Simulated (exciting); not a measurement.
# BaTiO3: the O K edge from the Bethe–Salpeter equation, part 2 of 2

Aim: the O K absorption edge of BaTiO3 with the electron–hole interaction treated explicitly, and what each term of the kernel does.

exciting sodium; X-ray absorption, core-level Bethe-Salpeter equation, exchange and statically screened direct term, Tamm-Dancoff, all-electron LAPW+lo LDA.

So far. Step 6 (Exchange alone): Maxima (height): 1.5 eV (0.73), 5.1 eV (0.75), 6.9 eV (0.74), 14.0 eV (0.73) and 15.2 eV (0.80); 5 lower ones aren't listed. Against the independent-particle run the r.m.s. difference is 3 %. Step 7 (Direct term alone): Maxima (height): -0.9 eV (1.06), 1.2 eV (0.69), 2.1 eV (0.74), 4.1 eV (0.87) and 12.7 eV (0.68); 4 lower ones aren't listed. The spectrum differs from the singlet run by 3 % r.m.s. The highest maximum lies at -0.9 eV (1.06), against -0.9 eV (1.00).

## Step 9: Coarser mesh

Changed against the first singlet run: k mesh from 3×3×3 to 2×2×2.

input.xml reads:

```
<input>
  <title>BaTiO3</title>
  <structure speciespath="." autormt="false" epslat="1.0e-5">
    <crystal>
      <basevect>5.3429485428 3.0847527793 4.3811287505</basevect>
      <basevect>-5.3429485428 3.0847527793 4.3811287505</basevect>
      <basevect>0.0000000000 -6.1695055589 4.3811287505</basevect>
    </crystal>
    <species speciesfile="Ba.xml" rmt="2.191">
      <atom coord="0.0000000000 0.0000000000 0.0000000000"/>
    </species>
    <species speciesfile="Ti.xml" rmt="1.992">
      <atom coord="0.4845000000 0.4845000000 0.4845000000"/>
    </species>
    <species speciesfile="O.xml" rmt="1.444">
      <atom coord="0.5086000000 0.0175000000 0.5086000000"/>
      <atom coord="0.0175000000 0.5086000000 0.5086000000"/>
      <atom coord="0.5086000000 0.5086000000 0.0175000000"/>
    </species>
  </structure>
  <groundstate do="skip" xctype="LDA_PW" ngridk="4 4 4" rgkmax="7" gmaxvr="14" nempty="8" swidth="0.001" maxscl="100" epsengy="1e-5"/>
  <xs xstype="BSE" ngridk="2 2 2" ngridq="2 2 2" vkloff="0.097 0.273 0.493" rgkmax="7" nempty="45" gqmax="3" lmaxapwwf="5" lmaxemat="2" broad="0.01654" tevout="true">
    <energywindow intv="18.019 19.636" points="439"/>
    <screening screentype="full" nempty="65"/>
    <BSE xas="true" xasspecies="3" xasatom="1" xasedge="K" bsetype="singlet" nstlxas="1 41"/>
    <qpointset>
      <qpoint>0 0 0</qpoint>
    </qpointset>
    <plan>
      <doonly task="xsgeneigvec"/>
      <doonly task="writepmatxs"/>
      <doonly task="scrgeneigvec"/>
      <doonly task="scrwritepmat"/>
      <doonly task="screen"/>
      <doonly task="scrcoulint"/>
      <doonly task="exccoulint"/>
    </plan>
  </xs>
</input>
```

input.xml for the last start (plan only) reads:

```
  <plan>
    <doonly task="bse"/>
  </plan>
```

Command:

```
$ OMP_NUM_THREADS=1 mpirun -n 2 exciting
$ OMP_NUM_THREADS=2 exciting
```

Numbers of over 12 decimals in the logs are rounded to 6 here.

What it wrote:

```text
| EXCITING SODIUM started for task xsgeneigvec ( 301)                          =
One-shot GS runs for BSE calculations
One-shot GS runs for k+qmt/2 grids
Info(xsgeneigvec): Generating eigenvectors for Q-point      1
Info(xsgeneigvec): Generation of eigenvectors finished
| EXCITING SODIUM started for task writepmatxs ( 320)                          =
Info(writepmatxs): Momentum matrix elements finished
| EXCITING SODIUM started for task scrgeneigvec ( 401)                         =
One-shot GS runs for BSE calculations
One-shot GS runs for k+qmt/2 grids
[...]
Info(setup_bse_block): Setting up RR part of hamiltonian
Info(setup_bse_block): Singlet spin state
Info(bse): Diagonalizing RR Hamiltonian (TDA)
Info(bse): Invoking Lapack routine ZHEEVR
       656 eigen solutions found in the interval:
         i1=       1 i2=     656
Info(bse): Writing excition energies and oscillator strengths to text file.
Info(makespectrum_dist): Making spectrum using formula for coupling with time reversed AR basis.
Info(makespectrum_dist): Using formalism for vanishing momentum transfer.
Info(writederived): Writing quantities derived from the macroscopic dielectric function.
Info(bselauncher): Spectrum finished for iqmt=  1
Info(bselauncher): All done for BSE type singlet
```

It took 7.3 min on 2 MPI ranks of Arm Neoverse N1, shared host.

These settings are cheaper. The spectrum differs from the singlet run by 17 % r.m.s. The highest maximum lies at 4.9 eV (1.00), against -0.9 eV (1.00). The first bright state moves from -0.92 to -1.11 eV. The lowest bare transition of this run lies at 0.32 eV, against 0.14. A coarse mesh samples few band energies, and it inflates the long-range part of the attraction.

```csv
E (eV),first run,this run
-5.0,0.03,0.03
-4.0,0.04,0.04
-3.0,0.07,0.08
-2.0,0.18,0.20
-1.0,0.92,0.94
0.0,0.73,0.80
1.0,0.62,0.70
2.0,0.70,0.54
3.0,0.61,0.79
4.0,0.84,0.74
5.0,0.81,0.99
6.0,0.72,0.57
7.0,0.49,0.33
8.0,0.45,0.48
9.0,0.28,0.31
10.0,0.37,0.36
11.0,0.43,0.54
12.0,0.54,0.43
13.0,0.63,0.57
14.0,0.48,0.51
15.0,0.36,0.41
16.0,0.23,0.22
17.0,0.20,0.27
18.0,0.28,0.23
19.0,0.24,0.23
20.0,0.35,0.35
21.0,0.23,0.15
22.0,0.19,0.18
23.0,0.14,0.14
24.0,0.13,0.14
25.0,0.13,0.11
26.0,0.16,0.20
```

## Step 10: The levels of theory side by side

```csv
level,curve passes 0.15 (eV),highest maximum (eV),its height
IP,-0.1,15.2,0.78
RPA,-0.1,15.2,0.80
direct only,-2.2,-0.9,1.06
singlet,-2.1,-0.9,1.00
```

```csv
E (eV),IP,RPA,direct only,singlet
-5.0,0.01,0.01,0.03,0.03
-4.0,0.02,0.02,0.04,0.04
-3.0,0.02,0.02,0.07,0.07
-2.0,0.03,0.03,0.19,0.18
-1.0,0.06,0.06,0.99,0.92
0.0,0.19,0.18,0.74,0.73
1.0,0.56,0.53,0.66,0.62
2.0,0.52,0.52,0.72,0.70
3.0,0.37,0.36,0.61,0.61
4.0,0.55,0.52,0.85,0.84
5.0,0.76,0.74,0.81,0.81
6.0,0.72,0.72,0.71,0.72
7.0,0.74,0.74,0.48,0.49
8.0,0.56,0.57,0.45,0.45
9.0,0.57,0.57,0.28,0.28
10.0,0.30,0.30,0.37,0.37
11.0,0.39,0.40,0.43,0.43
12.0,0.40,0.39,0.54,0.54
13.0,0.46,0.45,0.60,0.63
14.0,0.74,0.73,0.46,0.48
15.0,0.76,0.77,0.34,0.36
16.0,0.56,0.58,0.22,0.23
17.0,0.31,0.32,0.19,0.20
18.0,0.29,0.30,0.28,0.28
19.0,0.32,0.32,0.23,0.24
20.0,0.25,0.26,0.34,0.35
21.0,0.44,0.45,0.22,0.23
22.0,0.39,0.40,0.19,0.19
23.0,0.23,0.24,0.13,0.14
24.0,0.18,0.19,0.13,0.13
25.0,0.16,0.16,0.13,0.13
26.0,0.17,0.17,0.16,0.16
```

## Step 11: What came out

```json
{"absorber and edge": "O K, atom 3", "surroundings": "1 Ti at 1.87 Å and 1 Ti at 2.14 Å (linear, site symmetry m)", "first bright state": "-0.92 eV from the Kohn–Sham onset, on this mesh", "highest maximum": "-0.9 eV", "cost of the BSE run": "29 min on 2 MPI ranks of Arm Neoverse N1, shared host; the last task ran on as many threads"}
```

**Reading.** Is a core exciton bound? Yes on this mesh: the first bright state (over 5 % of the brightest) lies at -0.92 eV from the Kohn–Sham onset and at -1.06 eV from the lowest bare transition of its own mesh. Exchange alone changes the independent-particle spectrum by 3 % r.m.s. Leaving exchange out of the full kernel changes the spectrum by 3 % r.m.s. Binding energies aren't converged on 27 k points, and fine structure above the first lines is partly noise of the mesh. Exchange and the short-range direct term aren't converged in the kernel cutoff. The zero comes from the unshifted 4×4×4 ground-state mesh; it is exact only where the band minimum lies on that mesh. The Kohn–Sham onset, 502 eV, is no photon energy: the scale needs a rigid shift. No quasiparticle correction widens the gap or stretches the bands. Vibrations and energy-dependent lifetimes are left out. The structure is a published determination, not relaxed.

[Banner, clock and machine lines of the logs are left out without a mark of their own.]

[Logs are printed without paths, hosts, clocks, repeated set-up lines and the standing remarks that a program may print on its own settings, such as how far it seeks lower states.]

[Hosts, paths, dates, database ids (printed as entryN), source tags and the programs' standing remarks are cut or masked in the printed files.]
